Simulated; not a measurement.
# Longitudinal zone-boundary frequencies at X of cubic boron nitride from its elastic constants

Cubic boron nitride, the zinc-blende form, is used for cutting tools and conducts heat well. Its zone-boundary frequencies show how far the acoustic branches reach, which matters for heat transport, and elastic constants are often at hand when a phonon calculation is not. Along [100] the crystal is a stack of alternating N and B planes. If only neighbouring planes are coupled, which frequencies at X follow from the elastic constants alone?

| quantity | symbol | value | unit | origin |
| --- | --- | --- | --- | --- |
| elastic constant C₁₁, ions relaxed, 0 K | C_11 | 823.3 | GPa | computed [1] |
| elastic constant C₁₂, ions relaxed, 0 K | C_12 | 190.6 | GPa | computed [1] |
| elastic constant C₄₄, ions relaxed, 0 K | C_44 | 474.5 | GPa | computed [1] |
| cubic lattice constant | a | 3.5805 | Å | computed [1] |
| mass of N | M_1 | 14.007 | u | tabulated atomic mass (natural abundance) |
| mass of B | M_2 | 10.810 | u | tabulated atomic mass (natural abundance) |

[1] Computed: unnamed code, DFT LDA, scalar-relativistic, plane waves, PAW.

Constants: u = 1.6605×10⁻²⁷ kg; c = 2.9979×10⁸ m/s.

The elastic constants and the lattice constant are computed. Starting structures of one or more of the runs came from the Crystallography Open Database and the Materials Project.

## A student's solution (contains a mistake)

*The plane spacing and the volume of the primitive cell are*

d = a/4 = 3.5805 Å/4 = 0.8951 Å

v = a³/4 = (3.5805 Å)³/4 = 11.48 Å³

*A longitudinal wave along [100] is governed by C_L = C₁₁ = 823.3 GPa. The spring between neighbouring planes is*

K = C_L v/(2d²) = (823.3×10⁹ Pa × 11.48×10⁻³⁰ m³)/(2 × (0.8951×10⁻¹⁰ m)²)

K = 9.451×10⁻¹⁸ N m/(1.602×10⁻²⁰ m²) = 589.8 N/m

*In the acoustic mode at X both kinds of plane take part, so the reduced mass μ enters:*

ν̃_LA = √(2K/μ)/(2πc) = √(2 × 589.8 × (1/14.007 + 1/10.810)/(1.6605×10⁻²⁷))/(2π × 2.9979×10⁸ × 100) = 1812 cm⁻¹

*In the optical mode only the light boron planes move:*

ν̃_LO = √(2K/M₂)/(2πc) = √(2 × 589.8/(10.810 × 1.6605×10⁻²⁷))/(2π × 2.9979×10⁸ × 100) = 1361 cm⁻¹

## An acoustic branch above the optical one

The spring and the optical frequency are right; the acoustic frequency is wrong. The order of the two results gives it away, since the acoustic branch would end above the optical one. The reduced mass belongs to the zone centre, where the two sublattices swing against each other. At X only one sublattice moves in each longitudinal mode.

## Motion of the planes

For a wave vector along [100], all atoms of one plane have the same phase, so each plane moves rigidly. Symmetry separates the longitudinal motion from the transverse. A fourfold rotation-inversion axis through each atom makes the longitudinal springs on its two sides equal. The forces are taken as harmonic, and the real approximation is that only neighbouring planes interact.

Let uₙ be the displacement of the N plane at 2nd and wₙ that of the B plane at (2n+1)d. With K counted per atom of a plane, Newton's equations are

M₁ üₙ = K(wₙ + wₙ₋₁ − 2uₙ)

M₂ ẅₙ = K(uₙ₊₁ + uₙ − 2wₙ)

Plane waves with amplitudes U and W give

(2K − M₁ω²) U = 2K cos(qd) W

(2K − M₂ω²) W = 2K cos(qd) U

Multiplying the two equations and dividing out UW leaves

M₁M₂ω⁴ − 2K(M₁ + M₂)ω² + 4K² sin²(qd) = 0

ω² = K(1/M₁ + 1/M₂) ± K√[(1/M₁ + 1/M₂)² − 4 sin²(qd)/(M₁M₂)]

At q = 0 the upper root is ω² = 2K/μ, the student's expression. At X, q = π/(2d) and cos(qd) = 0. The amplitude equations then decouple, one sublattice rests, and

ω = √(2K/M₁) or ω = √(2K/M₂)

The heavier nitrogen takes the lower mode.

## The spring and the sound velocity

A uniform strain ε stretches each spring by εd. The force Kεd acts on the area v/(2d) of one atom in a plane, so

C_L = 2Kd²/v

This strain produces no internal displacement of the sublattices.

For small q the lower root becomes ω² = 2Kd²q²/(M₁ + M₂). With the spring inserted, this is the ordinary sound wave of density ρ = (M₁ + M₂)/v:

v_L = √(C_L/ρ) = √(9.451×10⁻¹⁸ N m/(4.121×10⁻²⁶ kg)) = 15140 m/s

## The acoustic frequency corrected

ω_LA = √(2K/M₁) = √(2 × 589.8/(14.007 × 1.6605×10⁻²⁷)) = √(5.072×10²⁸ s⁻²) = 2.252×10¹⁴ s⁻¹

ν̃_LA = ω_LA/(2πc) = 2.252×10¹⁴/(1.884×10¹¹) cm⁻¹ = 1196 cm⁻¹

It now lies below the optical frequency, as it must.

These two longitudinal frequencies are the only ones at X that follow from the elastic constants in this model. For transverse motion the bonds in successive gaps lie in planes at right angles to each other, so two different springs alternate. The single constant C₄₄ cannot fix both.

## Against the phonon calculation

The reference is a linear-response calculation made directly at X.

All computed frequencies at X (computed: unnamed code, DFT LDA, scalar-relativistic, plane waves, PAW):

| mode | frequency (cm⁻¹) |
| --- | --- |
| 1 | 704.4 |
| 2 | 704.4 |
| 3 | 931.7 |
| 4 | 931.7 |
| 5 | 1025 |
| 6 | 1167 |

The transverse modes form degenerate pairs, which leaves the two single frequencies as the longitudinal ones.

| quantity | model | reference value | unit | model less reference |
| --- | --- | --- | --- | --- |
| lower longitudinal mode at X, against the phonon calculation at that wavevector | 1196 | 1025 (a) | cm⁻¹ | +171 (+16.7 %) |
| upper longitudinal mode at X, against the phonon calculation at that wavevector | 1361 | 1167 (a) | cm⁻¹ | +194 (+16.6 %) |

(a) Full calculation, as in [1].

Both estimates are too high by about 17 %. The ratio of upper to lower frequency is 1.14 in the chain and in the full calculation alike. This agrees with the assignment by mass; with that assignment, the two sublattices feel nearly the same stiffness at X.

The runs behind the computed values (settings):

| task | program | k mesh | q mesh or supercell | cutoff | occupations | volume an atom (Å³) | gap on the mesh (eV) |
| --- | --- | --- | --- | --- | --- | --- | --- |
| elastic | unnamed code | 10×10×10 | none | 420 eV | gaussian 0.02 eV | 5.7380 | 4.39 |
| phonons by linear response | unnamed code | 12×12×12 | 6×6×6 | 420 eV | fixed | 5.7380 | 4.39 |

Both runs use the same functional, cutoff and volume, so the comparison tests the range of the coupling and not the accuracy of LDA. Since ω varies as √C₁₁, an error of a few per cent in the elastic constant would shift the estimate by only one or two per cent.

## Angles as springs to the second plane

Add a spring K₂ between second-neighbour planes. Under uniform strain it is stretched twice as far as K₁ and stores four times the energy per unit of stiffness, so C₁₁ measures K₁ + 4K₂. At X the second plane on either side moves in antiphase, and M₁ω² = 2K₁ + 4K₂. The mode therefore feels only K₁ + 2K₂, and a positive K₂ makes the estimate too high.

Resistance to bending of the bond angles supplies such a spring. Suppose each bond vector **r** costs ½α[Δ(**r**·**r**)]² and each pair of bonds at an atom costs ½β[Δ(**r**ᵢ·**r**ⱼ)]². The components of every bond vector are ±d. For strains e₁, e₂, e₃ along the cube axes, the 4 bonds and 12 angles of a cell give the energy

8d⁴{α(e₁ + e₂ + e₃)² + β[3(e₁² + e₂² + e₃²) − 2(e₁e₂ + e₂e₃ + e₃e₁)]}

Comparison with the elastic energy of the cell yields

vC₁₁ = 16d⁴(α + 3β)

vC₁₂ = 16d⁴(α − β)

For longitudinal motion, each gap holds two bonds and two same-side angles per atom of a plane, each term changing by 2d times the relative displacement. Each atom also has four angles joining the planes on its two sides, and these change by d times the relative displacement of those planes. Hence

K₁ = 8d²(α + β)

K₂ = 4d²β

(K₁ + 2K₂)/(K₁ + 4K₂) = (α + 2β)/(α + 3β) = 1 − (C₁₁ − C₁₂)/(4C₁₁)

C₁₂ is roughly a quarter of C₁₁, so ω² falls by about a fifth. The full calculation requires a fall of a little over a quarter. Within this force law, angle stiffness thus accounts for most of the miss; the rest presumably comes from forces of longer range or other form.

## What the miss says about cubic BN

The stiffness of cubic BN against compression along [100] does not reside in the bonds between adjacent planes alone. Its strongly directional bonds also resist changes of angle, and this ties each plane to the second one beyond it. A long wave feels that tie at full weight and a zone-boundary wave at half. The nearest-plane chain gives the order and the ratio of the longitudinal frequencies well, but their absolute values only to about a sixth.

Measured cost of this study's runs, whether or not they are used above (LDA, BN, 2 atoms, cutoff 420 eV), on shared hosts:

| run | k-mesh | q-mesh | hardware | runs | wall time |
| --- | --- | --- | --- | --- | --- |
| cell relaxation | 10×10×10 | – | 4 threads of Arm Neoverse V1 | 1 | 2.4 s |
| elastic constants | 10×10×10 | – | 4 threads of Arm Neoverse V1 | 1 | 4.2 s |
| cell relaxation | 10×10×10 | – | 4 threads of Arm Neoverse V2 | 1 | 0.95 s |
| cell relaxation | 12×12×12 | – | 4 threads of Arm Neoverse V2 | 2 | 0.65 to 1.2 s each |
| DFPT phonons | 12×12×12 | 6×6×6 | 4 threads of Arm Neoverse V2 | 1 | 73 s |
